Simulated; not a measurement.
# Ti_Mg (−1) in a 72-atom cell of MgF2 (P4_2/mnm), part 2 of 2

One charge state (−1) of a substitutional impurity in MgF2 (P4_2/mnm), run in a cell of 72 host atoms with 1 Mg taken out and 1 Ti put in.

Plane-wave PAW DFT, PBEsol; relaxation and single points of a defect supercell at fixed charge in a uniform background.

So far: Starting point; Relaxing the atoms, PBEsol.

## Step 3: Single point

Level of this step: plane-wave PAW DFT, PBEsol; single point of a charged defect supercell on the structure relaxed with PBEsol; PAW set soft_1.

The relaxed structure is kept and the sampling changed to a 2×2×2 shifted mesh. This run also reports how far each state near the gap is spread, and the spin density at the nuclei.

The sampling is now a 2×2×2 shifted mesh.

File qm1_M3.point/input.yaml:

```yaml
crystal:
  checkpoint: "../qm1_M3.relax.run"
  host: checkpoint
total_charge: -1
basis:
  ecutwfc: 420
  xc_grid: 2
hamiltonian:
  xc: pbesol
  pseudopotentials: { kind: paw, paw: { folder: soft_1 }, xc_functional: pbe }
kpoints:
  mp_grid: { grid: [2, 2, 2], shift: [0.5, 0.5, 0.5] }
magnetization:
  spin_polarized: true
  initial_magnetization: 3
  spin_locking: { lock_magnetization: hard }
scf:
  occupations: { method: fermi_dirac, width: 0.01 }
  max_iter: 80
output:
  forces: true
  eigenvalues: true
  charged_corrections:
    epsilon: [2.03, 2.03, 2.06]
    static_epsilon: [5.73, 5.73, 4.84]
    defect_position: [0.5, 0.5, 0.666667]
  eigenstates: { localisation: true }
  populations: true
  efg: {}
checkpoint:
  read: "../qm1_M3.relax.run"
  write: "../qm1_M3.point.run"
  compress: false
  write_wavefunctions: false
  write_every: 100000
```

Run with:

```console
dft run input.yaml --threads 4 --pin off --max-ram 15073MiB --backend cpu --events-out ev --progress --plain --runs-dir out
```

Numbers of over 12 decimals in the logs are rounded to 6 here.

What it wrote:

```text
[...]
crystal.checkpoint: the structure is that of <dir>, a `relax` run, at its step 6: its result, under pbesol at a charge of -1 e; 72 atoms read, 1 with a starting moment; crystal.structure_sha256 for this input is
[...]
Crystal: 72 atoms, lattice volume = 791.292 Å³
Basis set: ecut = 420 eV, 15483 PW (Γ), exchange–correlation on 128×128×128 points (8 copies of the dense FFT grid, shifted against one another)
Bands: 363, of which v1, the nominal top of the filled ones, is band 290 counted from 1 (289 counted from 0)
Symmetry: 1 space group operations
[...]
k-points: 4 of 8 (time reversal used)
[...]
Stability of the state it starts from, as read at its close in the collinear treatment: not read negative (Ritz values of 1 − χ₀K, real part plus size of imaginary part, from 0.72 to 1.2, by its mixing steps under no symmetry); [...]
Starting moments: Σ|m| = 3 μB on 1 of 72 sites; this step starts from the density that it was given
[...]
iter 1 solved again at ethr=1.35e-7 eV; its pass at ethr=3.10e-3 eV (dr2=7.83e-4 eV) is discarded
SCF iter   1: F=—  HF=-84980.064365 eV  |F-HF|=—  |Δ(HF+E_count)|=         —  Δρ=4.11e-4 (↑4.11e-4 ↓1.11e-5)  dr2=1.47e-3  dr2_m=3.11e-4  M=3.000 μB ∫|m|=3.054 μB  β_m=0.30  ethr=1.35e-7  ⟨swp⟩=5.4  Hψ=20887  notcnv=0
eigensolver tolerance schedule calibrated: the retry pair's looser diagonalisation under-reported the residual by θ = 0.47 (0.11/decade); [...]
[...]
SCF iter   2: F=—  HF=-84980.064702 eV  |F-HF|=—  |Δ(HF+E_count)|=   3.37e-4  Δρ=9.70e-4 (↑9.70e-4 ↓2.43e-5)  dr2=1.46e-2  dr2_m=1.69e-3  M=3.000 μB ∫|m|=3.055 μB  β_m=0.20  ethr=1.35e-7  ⟨swp⟩=2.0  Hψ=5130  notcnv=0  recentre
[...]
SCF iter   9: F=-84980.066247 eV  HF=-84980.066247 eV  |F-HF|=2.81e-8  |Δ(HF+E_count)|=   4.02e-9  Δρ=1.48e-6 (↑1.48e-6 ↓2.72e-7)  dr2=3.30e-8  dr2_m=3.79e-9  M=3.000 μB ∫|m|=3.054 μB  ethr=1.14e-11  ⟨swp⟩=3.0  Hψ=6536  notcnv=0
SCF 1 converged in 9 iterations: F = -84980.066247 eV  dr2 = 3.30e-8
[...]
SCF converged after 9 iterations
[...]
Magnetization: 3.0000 μB (291.0000 up, 288.0000 down)
Absolute magnetization: 3.0571 μB (∫|ρ↑−ρ↓|, with the PAW one-centre terms)
[...]
Per-site moments (μB) at R_I (Å): [(0.00249591, 0.819243), (0.00244354, 0.817761), (0.00189734, 0.819243), [... 69 left out ...]
Free energy (F): -84980.066247 eV
[...]
Internal energy: -84980.065963 eV  (E = F + TS)
E sigma→0 (E₀):  -84980.066105 eV
Entropy (-TS):   -0.000284 eV (-0.004 meV/atom)
Fermi energy:    9.775109 (↑ 9.793932, ↓ 6.015910) eV
[...]
--- Forces (eV/Å), atoms counted from 1 ---
  atom   1  Mg    -0.00107223    -0.01320850     0.00288167
  atom   2  Mg    -0.00321648     0.00345746    -0.00481256
  [... 12 atoms left out ...]
  atom  15  F      0.00349934    -0.00260858     0.00453136
  [... 12 atoms left out ...]
  atom  28  F      0.00413848    -0.00802072     0.01459549
  [... 4 atoms left out ...]
  atom  33  F      0.00279780     0.00428784    -0.00243175
  atom  34  F      0.00165594    -0.00855583     0.00661149
  [... 13 atoms left out ...]
  atom  48  F      0.00092898     0.00064581    -0.00372660
  [... 5 atoms left out ...]
  atom  54  F     -0.01593855     0.01403401    -0.01423785
  [... 1 atom left out ...]
  atom  56  Mg    -0.00278144    -0.00221218     0.00548139
  [... 5 atoms left out ...]
  atom  62  Mg     0.00561478    -0.00272877    -0.00463296
  [... 5 atoms left out ...]
  atom  68  Ti     0.00903814     0.00444505     0.00268873
  [... 2 atoms left out ...]
  atom  71  F     -0.01117045    -0.00531169    -0.00696242
  [... 1 atom left out ...]
  max |Σ_I F_I| component: 2.21e-6 eV/Å
--- PAW observables at the nuclei: V_zz in 10²¹ V/m², potentials from the cell's mean, atoms counted from 1 ---
  [... 28 lines on atoms farther from the defect left out ...]
  atom  15  F  V_zz =    -4.215742   η = 0.4205   by run symmetry: allowed
            electrostatic potential = -735.700008 V   contact ρ = 3115.066475 e/Å³   contact ρ_s (e/Å³): all electrons +0.306343, valence +0.332783
  [... 24 lines on atoms farther from the defect left out ...]
  atom  28  F  V_zz =    -4.931492   η = 0.4999   by run symmetry: allowed
[...]
atom  33  F  V_zz =    -4.918579   η = 0.3360   by run symmetry: allowed
[...]
atom  34  F  V_zz =    -4.916966   η = 0.5020   by run symmetry: allowed
[...]
atom  48  F  V_zz =    -4.918765   η = 0.4997   by run symmetry: allowed
[...]
atom  54  F  V_zz =    -4.931140   η = 0.5031   by run symmetry: allowed
[...]
atom  56  Mg V_zz =    -0.411961   η = 0.6952   by run symmetry: allowed
[...]
atom  62  Mg V_zz =    -0.410931   η = 0.6725   by run symmetry: allowed
[...]
atom  68  Ti V_zz =    +4.094857   η = 0.9480   by run symmetry: allowed
[...]
atom  71  F  V_zz =    -4.219148   η = 0.4200   by run symmetry: allowed
[...]
F Makov-Payne    = n/a  (the rows are of the electrons' constant alone; dft place-levels tells what screens the charge)
[...]
--- Band table (eV; the first three rows and the last of 8) ---
[...]
[... further k-points left out ...]
--- Löwdin populations: 72 sites ---
  site symbol       q [e]    m [muB]
     0     Mg      8.3663     0.0210
     1     Mg      8.3658     0.0208
  [... 12 atoms left out ...]
    14      F      7.6952     0.0082
  [... 12 atoms left out ...]
    27      F      7.7074     0.0101
  [... 4 atoms left out ...]
    32      F      7.7776     0.0046
    33      F      7.7067     0.0100
  [... 13 atoms left out ...]
    47      F      7.7066     0.0100
  [... 5 atoms left out ...]
    53      F      7.7075     0.0100
  [... 1 atom left out ...]
    55     Mg      8.3637     0.0210
  [... 5 atoms left out ...]
    61     Mg      8.3636     0.0209
  [... 5 atoms left out ...]
    67     Ti     11.1412     2.2544
  [... 2 atoms left out ...]
    70      F      7.6955     0.0081
  [... 1 atom left out ...]
  spilling = 0.004283 (of n_electrons = 579.000000)
```

Wall time 3.6 min (4 threads of Arm Neoverse V2, shared host); peak memory 5.4 GiB; 13 min of CPU time.

In the SCF lines HF is the Harris–Foulkes energy and dr2 the Hartree energy of the density residual, in eV; the loop may stop once dr2 is under the threshold and the program's other checks hold. Hψ counts applications of the Hamiltonian.

Under PBEsol at a 2×2×2 shifted mesh the largest force component on this structure is 0.02 eV/Å.

From eigenstates.tsv, first k-point; energies on the run's zero. The participation number counts the atoms that a state is spread over, of 72; bands count from 0.

| spin | band | energy (eV) | occupation | participation | largest share on | share |
| --- | --- | --- | --- | --- | --- | --- |
| down | 282 | 1.930 | 1.00 | 34.1 | F69 | 0.06 |
| down | 283 | 1.943 | 1.00 | 32.1 | F45 | 0.06 |
| down | 284 | 1.981 | 1.00 | 30.2 | F59 | 0.08 |
| down | 285 | 2.017 | 1.00 | 24.5 | F48 | 0.09 |
| down | 286 | 2.025 | 1.00 | 22.2 | F28 | 0.11 |
| down | 287 | 2.213 | 1.00 | 45.1 | F54 | 0.03 |
| down | 288 | 9.818 | 0.00 | 70.5 | F53 | 0.02 |
| down | 289 | 11.019 | 0.00 | 56.7 | F53 | 0.03 |
| down | 290 | 11.065 | 0.00 | 44.2 | Ti68 | 0.09 |
| down | 291 | 11.107 | 0.00 | 54.1 | Ti68 | 0.07 |
| down | 292 | 11.313 | 0.00 | 2.3 | Ti68 | 0.66 |
| up | 285 | 2.003 | 1.00 | 26.2 | F48 | 0.08 |
| up | 286 | 2.010 | 1.00 | 24.1 | F28 | 0.09 |
| up | 287 | 2.203 | 1.00 | 45.8 | F54 | 0.03 |
| up | 288 | 9.361 | 1.00 | 1.8 | Ti68 | 0.73 |
| up | 289 | 9.606 | 1.00 | 1.5 | Ti68 | 0.81 |
| up | 290 | 9.734 | 1.00 | 9.2 | Ti68 | 0.32 |
| up | 291 | 9.859 | 0.00 | 3.0 | Ti68 | 0.58 |
| up | 292 | 10.947 | 0.00 | 56.3 | F53 | 0.03 |
| up | 293 | 10.994 | 0.00 | 55.7 | F15 | 0.03 |
| up | 294 | 11.076 | 0.00 | 69.1 | F4 | 0.02 |
| up | 295 | 11.548 | 0.00 | 2.4 | Ti68 | 0.64 |

Under PBEsol at the first k-point of a 2×2×2 shifted mesh, the highest filled state is spin up, spread over 9 of 72 atoms, and the lowest empty one, 0.08 eV above it, is spin down, spread over 70 of 72 atoms.

Löwdin populations of the atoms near the centre, and their excess over far atoms of the same element, which can also hold differences between inequivalent host sites (the log counts sites from 0):

| atom | distance from the centre (Å) | electrons | excess |
| --- | --- | --- | --- |
| Ti68 | 0.01 | 11.141 | - |
| F71 | 2.09 | 7.696 | -0.084 |
| F15 | 2.09 | 7.695 | -0.084 |
| F34 | 2.14 | 7.707 | -0.073 |
| F28 | 2.14 | 7.707 | -0.072 |
| F48 | 2.15 | 7.707 | -0.073 |
| F54 | 2.15 | 7.708 | -0.072 |
| Mg62 | 3.09 | 8.364 | -0.003 |

The largest moments in the atoms' spheres: Ti68 1.46, F48 0.01, F34 0.01, F28 0.01, F54 0.01, F15 0.01 μB.

Isotropic hyperfine couplings from the contact spin densities (Fermi contact term with core polarisation, no dipolar part), the largest:

| atom | isotope | distance from the centre (Å) | contact spin density (e/Å³) | A (MHz) |
| --- | --- | --- | --- | --- |
| F53 | 19F | 3.54 | 0.512 | 106.3 |
| F33 | 19F | 3.52 | 0.509 | 105.9 |
| F16 | 19F | 4.14 | 0.376 | 78.1 |
| F66 | 19F | 4.12 | 0.375 | 78.0 |
| F10 | 19F | 4.14 | 0.375 | 77.9 |
| F72 | 19F | 4.13 | 0.375 | 77.8 |
| F35 | 19F | 3.53 | 0.357 | 74.2 |
| F51 | 19F | 3.55 | 0.356 | 74.0 |
| F64 | 19F | 4.15 | 0.344 | 71.4 |
| F18 | 19F | 4.15 | 0.344 | 71.4 |

From the caveats of place-levels on the PBEsol run of this state at a 2×2×2 shifted mesh, each cut to its opening words:

- charge −1 (3 μB): it parts from the run at its places by a charge that spreads by about 2.4 Å along one vector (1.6 Å or more is wide), by its potential at epsilon [2.03, 2.03, [...]
- charge −1 (3 μB): a band-filling correction moves a carrier to the host's band edge, which changes its energy by -0.811 eV

## Step 4: What came out

```yaml
charge: −1
total_moment: 3.00 μB, locked in the input
energy_gained_in_the_first_finished_relaxation_of_this_state_as_set_up: 1.11 eV, from the randomly displaced start
largest_displacement_from_the_ideal_sites: 0.16 Å
neighbours_of_ti68: F 2.09, F 2.09, F 2.14, F 2.14, F 2.15, F 2.15 Å
move_of_ti68_off_its_site: 0.00 Å
highest_filled_state_at_the_first_k_point: spin up, spread over 9 of 72 atoms
lowest_empty_state_at_the_first_k_point: 0.08 eV above it, spin down, spread over 70 of 72 atoms
```

At charge −1 the cell relaxes by 1.11 eV from its start (a figure that depends in part on that start) in its first finished relaxation; after the last one (PBEsol) atoms stand up to 0.16 Å from the ideal sites; at the first k-point the highest filled state is spread over 9 of 72 atoms and the lowest empty one lies 0.08 eV above it. place-levels (PBEsol) holds charge −1 at 3 μB (lowest) and 1 μB (0.04 eV over the lowest), and puts (0/−1) at 6.89 eV (with band filling) above the valence top, with a gap of 6.89 eV. The energy fell by 1.107 eV from the randomly displaced start; against the sites as typed, F54 ends farthest off, by 0.16 Å, once the mean shift is taken out. Against a neutral run at the same places, place-levels reads the difference in charge as wide (2.41 Å where it is widest against the cell, wide from 1.61 Å); the carrier so read can be that of either run. Under PBEsol at a 2×2×2 shifted mesh, the place-levels run that reads this state adds a band-filling term of -0.81 eV, which it does where it finds carriers beyond a band edge of the host. Limits: PBEsol makes the gap too small and tends to spread out bound carriers.

[Logs are printed without paths, hosts, clocks, repeated set-up lines and the standing remarks that a program may print on its own settings, such as how far it seeks lower states.]

[Hosts, paths, dates, database ids (printed as entryN), source tags and the programs' standing remarks are cut or masked in the printed files.]

[A defect's name tells the site on which it was built; relaxed atoms can leave that site.]

[For some hosts the program warned that the k-mesh of the response run may be too coarse for force constants and the static dielectric constant; such warnings are not shown here.]
